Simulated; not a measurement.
Rows from a G0W0 calculation on GaSe (P6_3/mmc) (G0W0 on PBE (exact-exchange fraction 0.3), plane waves, PAW; PAW set soft_1; 6×6×2 mesh, 805 empty bands, screening to 150 eV, PAW set soft_1 files), in eV. Spin-orbit coupling is left out.

The database entry behind the starting cell differs from later determinations by our own check (a about 0.4 % short), so it need not match the best structure at ambient conditions.

```csv
row,k,band,start,Σx,Σc at the solution,Vxc
A,"(0.000, -0.500, 0.000)",c1,9.191,-8.852,-3.453,-12.050
B,"(0.000, -0.500, 0.000)",v1,4.339,-15.915,1.234,-14.641
C,"(0.000, -0.500, 0.000)",c2,9.203,-7.444,-3.346,-10.457
D,Γ,c2,10.294,-10.218,-3.789,-13.797
E,Γ,c1,9.232,-10.239,-3.638,-13.684
F,Γ,v1,6.406,-17.013,0.880,-16.086
```

**Question.** Work out each quasiparticle level and how far it moved.

The quasiparticle equation reads E = start + Σx + Σc(E) − Vxc.

```csv
row,E (eV),shift (eV)
A,8.936,−0.255
B,4.299,−0.040
C,8.869,−0.334
D,10.083,−0.211
E,9.039,−0.192
F,6.359,−0.047
```

The gap over the computed points goes from 2.78 eV to 2.51 eV.

Limits: not at the basis limit; no spin-orbit coupling.

Measured cost: 3.8 min on 1 × NVIDIA H100 80GB HBM3 (shared by up to 6 runs) with 3 threads of AMD EPYC 7R13 (Zen 3), shared host (G0W0, PBEh, GaSe, 8 atoms, k-mesh 6×6×2, cutoff 420 eV, 805 empty bands, screening cutoff 150 eV, contour deformation).

[Paths, hosts, dates, memory and timing lines, banners, echoed tables and standing remarks are left out of the program output.]

[Logs are printed without paths, hosts, clocks, repeated set-up lines and the standing remarks that a program may print on its own settings, such as how far it seeks lower states.]

[Runs of the session that timed out or met a known fault of the program may be left out.]

[Cells called generated may have been cut or substituted from an entry of the Crystallography Open Database or the Materials Project.]

[Hosts, paths, dates, database ids (printed as entryN), source tags and the programs' standing remarks are cut or masked in the printed files.]
